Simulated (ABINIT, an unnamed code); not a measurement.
# Quasiparticle gap of CaH2O2 (C2) in ABINIT

Aim: the G0W0 gap of CaH2O2 (C2) on LDA, step by step.

Method: LDA and many-body steps on it, plane waves, in ABINIT 10.8.3.

This is a report of a sequence of runs, with most program output left out.

## Step 1: Set-up

Symmetry: C2, No. 5, monoclinic system. The conventional cell has a = 6.317 Å, b = 3.591 Å, c = 5.011 Å, α = 90.00°, β = 97.25°, γ = 90.00°. Nearest to Ca lie 6 O at 2.38 to 2.39 Å. Nearest to H lie 1 O at 0.98 Å. O has 2 H at 0.98 to 2.33 Å and 3 Ca at 2.38 to 2.39 Å nearest. Farther neighbours and most contacts between anions are not listed.

The cell and positions are those that the Materials Project relaxed with its own functionals (PBE, PBE+U or r2SCAN), kept fixed.

## Step 2: Ground state

This step: ABINIT 10.8.3; DFT, LDA, plane waves, norm-conserving pseudopotentials.

The ground-state density comes first.

Input file run.abi:

```
acell 3*1.0 Angstrom
rprim 
  3.158491000000 -1.795717000000 0.000000000000
  3.158491000000 1.795717000000 -0.000000000000
  -0.632559000000 -0.000000000000 4.971124000000
ntypat 3
znucl 20 1 8
natom 5
typat 1 2 2 3 3
xred 
  0.945035000000 0.054965000000 0.000000000000
  0.146910000000 0.430865000000 0.583473000000
  0.569135000000 0.853090000000 0.416527000000
  0.254064000000 0.361237000000 0.769702000000
  0.638763000000 0.745936000000 0.230298000000
pp_dirpath "pseudos"
pseudos "Ca.upf, H.upf, O.upf"
ecut 36
ngkpt 6 6 4
nshiftk 1
shiftk 0 0 0
kptopt 1
chksymbreak 0
nband 18
occopt 1
tolvrs 1e-10
nstep 60
prtwf 0
optforces 0
optstress 0
indata_prefix "in"
outdata_prefix "out"
tmpdata_prefix "tmp"
```

Run with:

```
OMP_NUM_THREADS=1 mpirun -n 4 abinit run.abi > log
```

It took 24 s on 4 MPI ranks of Intel Xeon 6975P-C (Granite Rapids), shared host; peak memory 0.4 GiB; 95 s of CPU time.

Numbers from this step:

```
total energy               : -1987.2532 eV
gap                        : 3.933 eV
k of the valence top       : 0, 0, 0.5
k of the conduction bottom : 0, 0, 0
least direct gap           : 3.987 eV
```

The gap is indirect, with the least direct gap 0.05 eV higher.

## Step 3: Bands along the symmetry lines

The cheap functional maps the bands first; the places of the edges decide which points the dearer methods must see.

Input file run.abi:

```
acell 3*1.0 Angstrom
rprim 
  3.158491000000 -1.795717000000 0.000000000000
  3.158491000000 1.795717000000 -0.000000000000
  -0.632559000000 -0.000000000000 4.971124000000
ntypat 3
znucl 20 1 8
natom 5
typat 1 2 2 3 3
xred 
  0.945035000000 0.054965000000 0.000000000000
  0.146910000000 0.430865000000 0.583473000000
  0.569135000000 0.853090000000 0.416527000000
  0.254064000000 0.361237000000 0.769702000000
  0.638763000000 0.745936000000 0.230298000000
pp_dirpath "pseudos"
pseudos "Ca.upf, H.upf, O.upf"
ecut 36
iscf -2
irdden 1
kptopt 0
nkpt 76
kpt 
  0.00000000 0.00000000 0.00000000
  -0.04151460 0.04151460 0.00000000
  -0.08302921 0.08302921 0.00000000
  -0.12454381 0.12454381 0.00000000
  -0.16605841 0.16605841 0.00000000
  -0.20757302 0.20757302 0.00000000
  -0.24908762 0.24908762 0.00000000
  -0.29060223 0.29060223 0.00000000
  -0.33211683 0.33211683 0.00000000
  -0.66788317 -0.33211683 0.00000000
  -0.64689777 -0.35310223 0.00000000
  -0.62591238 -0.37408762 0.00000000
  -0.60492698 -0.39507302 0.00000000
  -0.58394159 -0.41605841 0.00000000
  -0.56295619 -0.43704381 0.00000000
  -0.54197079 -0.45802921 0.00000000
  -0.52098540 -0.47901460 0.00000000
  -0.50000000 -0.50000000 0.00000000
  -0.43750000 -0.43750000 0.00000000
  -0.37500000 -0.37500000 0.00000000
  -0.31250000 -0.31250000 0.00000000
  -0.25000000 -0.25000000 0.00000000
  -0.18750000 -0.18750000 0.00000000
  -0.12500000 -0.12500000 0.00000000
  -0.06250000 -0.06250000 0.00000000
  0.00000000 0.00000000 0.00000000
  -0.06250000 -0.06250000 0.06250000
  -0.12500000 -0.12500000 0.12500000
  -0.18750000 -0.18750000 0.18750000
  -0.25000000 -0.25000000 0.25000000
  -0.31250000 -0.31250000 0.31250000
  -0.37500000 -0.37500000 0.37500000
  -0.43750000 -0.43750000 0.43750000
  -0.50000000 -0.50000000 0.50000000
  -0.52261870 -0.47738130 0.50000000
  -0.54523741 -0.45476259 0.50000000
  -0.56785611 -0.43214389 0.50000000
  -0.59047481 -0.40952519 0.50000000
  -0.61309352 -0.38690648 0.50000000
  -0.63571222 -0.36428778 0.50000000
  -0.65833093 -0.34166907 0.50000000
  -0.68094963 -0.31905037 0.50000000
  -0.31905037 0.31905037 0.50000000
  -0.27916907 0.27916907 0.50000000
  -0.23928778 0.23928778 0.50000000
  -0.19940648 0.19940648 0.50000000
  -0.15952519 0.15952519 0.50000000
  -0.11964389 0.11964389 0.50000000
  -0.07976259 0.07976259 0.50000000
  -0.03988130 0.03988130 0.50000000
  0.00000000 0.00000000 0.50000000
  0.00000000 0.00000000 0.43750000
  0.00000000 0.00000000 0.37500000
  0.00000000 0.00000000 0.31250000
  0.00000000 0.00000000 0.25000000
  0.00000000 0.00000000 0.18750000
  0.00000000 0.00000000 0.12500000
  0.00000000 0.00000000 0.06250000
  0.00000000 0.00000000 0.00000000
  -0.50000000 0.00000000 0.50000000
  -0.43750000 0.00000000 0.43750000
  -0.37500000 0.00000000 0.37500000
  -0.31250000 0.00000000 0.31250000
  -0.25000000 0.00000000 0.25000000
  -0.18750000 0.00000000 0.18750000
  -0.12500000 0.00000000 0.12500000
  -0.06250000 0.00000000 0.06250000
  0.00000000 0.00000000 0.00000000
  -0.06250000 0.00000000 0.00000000
  -0.12500000 0.00000000 0.00000000
  -0.18750000 0.00000000 0.00000000
  -0.25000000 0.00000000 0.00000000
  -0.31250000 0.00000000 0.00000000
  -0.37500000 0.00000000 0.00000000
  -0.43750000 0.00000000 0.00000000
  -0.50000000 0.00000000 0.00000000
istwfk *1
nband 19
nbdbuf 2
tolwfr 1e-08
nstep 40
prtwf 0
prtvol 0
indata_prefix "in"
outdata_prefix "out"
tmpdata_prefix "tmp"
```

The job ended after 24 s (4 MPI ranks; peak memory 0.38 GiB).

Numbers from this step:

```
gap                        : 3.933 eV
k of the valence top       : 0, 0, 0.5
k of the conduction bottom : 0, 0, 0
least direct gap           : 3.987 eV
```

The gap is 3.933 eV, as in the run before at this level.

The electronic bands at the labelled points (eV, zero at the top of the highest filled band):

```tsv
point	band 9	band 10	band 11	band 12	band 13	band 14	band 15	band 16
Γ	-0.97	-0.93	-0.08	-0.05	3.93	7.48	7.71	7.82
halfway	-1.20	-1.00	-0.87	-0.31	5.65	6.96	7.28	8.60
C	-1.44	-1.21	-1.10	-0.25	6.58	7.11	7.22	8.73
jump to C2	-1.44	-1.21	-1.10	-0.25	6.58	7.11	7.22	8.73
halfway	-1.77	-0.95	-0.84	-0.30	6.19	7.07	7.08	8.84
Y2	-1.92	-0.64	-0.62	-0.60	5.84	7.10	7.16	8.95
halfway	-1.19	-0.91	-0.67	-0.26	5.29	6.65	7.37	8.33
Γ	-0.97	-0.93	-0.08	-0.05	3.93	7.48	7.71	7.82
halfway	-1.12	-0.90	-0.64	-0.21	5.36	7.01	7.63	8.27
M2	-1.29	-1.18	-0.76	-0.33	6.55	7.50	8.28	8.30
halfway	-1.21	-1.19	-0.73	-0.61	7.00	7.75	8.22	8.30
D	-1.10	-1.08	-0.87	-0.66	7.51	7.57	7.93	8.43
jump to D2	-1.10	-1.08	-0.87	-0.66	7.51	7.57	7.93	8.43
halfway	-0.98	-0.70	-0.67	-0.38	6.06	7.08	7.34	8.31
A	-1.03	-0.93	-0.34	0.00	5.45	7.04	7.61	7.72
halfway	-1.00	-0.96	-0.18	-0.04	4.56	7.37	7.63	7.77
Γ	-0.97	-0.93	-0.08	-0.05	3.93	7.48	7.71	7.82
jump to L2	-1.27	-0.88	-0.72	-0.37	6.53	7.33	7.79	8.77
halfway	-1.05	-0.85	-0.75	-0.32	5.60	6.79	7.97	8.25
Γ	-0.97	-0.93	-0.08	-0.05	3.93	7.48	7.71	7.82
halfway	-1.10	-0.95	-0.79	-0.29	5.32	6.80	7.58	8.26
V2	-1.73	-0.95	-0.67	-0.53	6.07	7.10	7.76	8.91
```

## Step 4: Empty states on the mesh, 4×4×2 mesh, 43 bands

The sums over transitions need many empty states on a uniform mesh; this step solves for them.

Input file run.abi:

```
acell 3*1.0 Angstrom
rprim 
  3.158491000000 -1.795717000000 0.000000000000
  3.158491000000 1.795717000000 -0.000000000000
  -0.632559000000 -0.000000000000 4.971124000000
ntypat 3
znucl 20 1 8
natom 5
typat 1 2 2 3 3
xred 
  0.945035000000 0.054965000000 0.000000000000
  0.146910000000 0.430865000000 0.583473000000
  0.569135000000 0.853090000000 0.416527000000
  0.254064000000 0.361237000000 0.769702000000
  0.638763000000 0.745936000000 0.230298000000
pp_dirpath "pseudos"
pseudos "Ca.upf, H.upf, O.upf"
ecut 36
ngkpt 4 4 2
nshiftk 1
shiftk 0 0 0
kptopt 1
chksymbreak 0
iscf -2
irdden 1
istwfk *1
nband 43
nbdbuf 4
tolwfr 1e-09
nstep 60
prtvol 0
indata_prefix "in"
outdata_prefix "out"
tmpdata_prefix "tmp"
```

The job ended after 10 s (4 MPI ranks; peak memory 0.33 GiB).

This step gave:

```
gap                                                           : 3.933 eV
k of the valence top                                          : 0, 0, 0.5
k of the conduction bottom                                    : 0, 0, 0
least direct gap                                              : 3.987 eV
k points computed                                             : 14
lowest point of the top converged band, above the valence top : 30.02 eV
```

On this mesh the gap is 3.933 eV.

## Step 5: Screening, 4×4×2 mesh, 39 bands, screening to 98 eV

The RPA dielectric matrix is built and inverted for each q.

This step: RPA screening on LDA, plane waves, norm-conserving pseudopotentials.

run.abi: that of step 4 with these lines changed.

```diff
@@ -23,10 +23,11 @@
 chksymbreak 0
-iscf -2
-irdden 1
 istwfk *1
-nband 43
-nbdbuf 4
-tolwfr 1e-09
-nstep 60
-prtvol 0
+occopt 1
+irdwfk 1
+optdriver 3
+nband 39
+ecuteps 3.6
+inclvkb 2
+awtr 1
+symchi 1
 indata_prefix "in"
```

Elapsed: 9.3 s, on 4 MPI ranks; peak memory 0.81 GiB.

This step gave:

```
ε∞ with local fields, on this mesh, along the program's q direction : 2.593
the same without local fields                                       : 2.833
plasma frequency                                                    : 24.22 eV
plane waves in the screening matrix                                 : 115
```

Local fields lower ε∞ by 8 %. On a Γ-centred mesh this coarse the value itself is usually too large, while a short band sum pulls it down.

## Step 6: Self-energy, 4×4×2 mesh, 39 bands, screening to 98 eV

The self-energy is evaluated for the states that the input lists, and the levels follow from it, in one-shot runs by the linearised quasiparticle equation.

This step: G0W0 on LDA, plane waves, norm-conserving pseudopotentials.

run.abi: that of step 5 with these lines changed.

```diff
@@ -26,8 +26,17 @@
 irdwfk 1
-optdriver 3
+optdriver 4
 nband 39
+gwcalctyp 0
+ecutsigx 36
+symsigma 1
+nkptgw 2
+kptgw 
+  0.0000000000 0.0000000000 0.5000000000
+  0.0000000000 0.0000000000 0.0000000000
+bdgw 
+  11 14
+  11 14
 ecuteps 3.6
-inclvkb 2
-awtr 1
-symchi 1
+irdscr 1
+ppmodel 1
 indata_prefix "in"
```

The job ended after 3 s (4 MPI ranks; peak memory 0.18 GiB).

This step gave:

```yaml
g0w0_gap_on_the_points_computed: 6.592 eV
starting_gap_on_the_mesh: 3.933 eV
k_of_the_valence_top: 0, 0, 0.5
k_of_the_conduction_bottom: 0, 0, 0
z_at_the_valence_top: 0.795
z_at_the_conduction_bottom: 0.863
least_direct_g0w0_gap_on_the_computed_points: 6.603 eV
```

The gap on the mesh goes from 3.93 eV to 6.59 eV, a correction of +2.66 eV.

Limits: finite bands, cutoff and mesh; coarse k mesh. v1 is the top filled band, c1 the lowest empty one. Levels before and after the correction, in eV, zero at the valence-band top of each column:

```tsv
	conduction bottom	valence top
Kohn-Sham	3.93	0.00
G0W0	6.59	0.00
```

```tsv
	level	energy (eV)
Kohn-Sham	(0 0 0.5) v2	-0.344
Kohn-Sham	(0 0 0.5) v1	0.000
Kohn-Sham	(0 0 0.5) c1	5.447
Kohn-Sham	(0 0 0.5) c2	7.037
Kohn-Sham	Γ v2	-0.076
Kohn-Sham	Γ v1	-0.054
Kohn-Sham	Γ c1	3.933
Kohn-Sham	Γ c2	7.482
G0W0	(0 0 0.5) v2	-0.373
G0W0	(0 0 0.5) v1	0.000
G0W0	(0 0 0.5) c1	8.300
G0W0	(0 0 0.5) c2	10.901
G0W0	Γ v2	-0.079
G0W0	Γ v1	-0.011
G0W0	Γ c1	6.592
G0W0	Γ c2	11.837
```

## Step 7: Where the time went

Times are wall times on 4 MPI ranks of Intel Xeon 6975P-C (Granite Rapids), shared host, good to a factor of about two.

```tsv
step	time	share	memory (GiB)
ground state	24 s	34 %	0.4
bands along the symmetry lines	24 s	34 %	0.38
empty states on the mesh	10 s	15 %	0.33
screening	9.3 s	13 %	0.81
self-energy	3 s	4 %	0.18
```

## Step 8: Summary of results

```yaml
lda_gap: 3.93 eV, indirect
g0w0_gap_on_the_mesh: 6.59 eV
gw_settings: 4×4×2 mesh, 39 bands, screening to 98 eV, Godby-Needs plasmon pole
known_limits: not at the basis limit; coarse k mesh
```

G0W0 moves the gap on the mesh from 3.93 eV to 6.59 eV (+2.66 eV), with Z of 0.80 and 0.86 at the edges. Local fields lower the RPA ε∞ on this mesh from 2.83 to 2.59; a Γ-centred mesh this coarse tends to raise both, most where the direct gap is narrow, while a short band sum lowers them. Only 2 of the mesh's irreducible points were corrected, so a valley elsewhere could overtake. Bands and cutoff are finite, so the gap is not at the basis limit. The miss can reach some tenths of an eV and take either sign; the mesh is an error of its own. In the G0W0 run levels were corrected at 2 k points alone, so a gap called «on the mesh» is the least over those, and an edge elsewhere would be missed. The 4×4×2 mesh is coarse for this cell, which bears on the long-range parts of exchange and screening.

[Paths, hosts, dates, memory and timing lines, banners, echoed tables and standing remarks are left out of the program output.]

[Logs are printed without paths, hosts, clocks, repeated set-up lines and the standing remarks that a program may print on its own settings, such as how far it seeks lower states.]

[Runs of the session that timed out or met a known fault of the program may be left out.]

[Hosts, paths, dates, database ids (printed as entryN), source tags and the programs' standing remarks are cut or masked in the printed files.]

[G0W0 gaps are taken among the corrected bands and points alone; a level outside them can change the order at an edge.]

[Where the unnamed code stands beside ABINIT at settings called matched, ABINIT's density can come from a denser mesh and the files from another edition; pairs whose starting gaps differed by over 0.03 eV were left out, so agreement reads better than it is.]
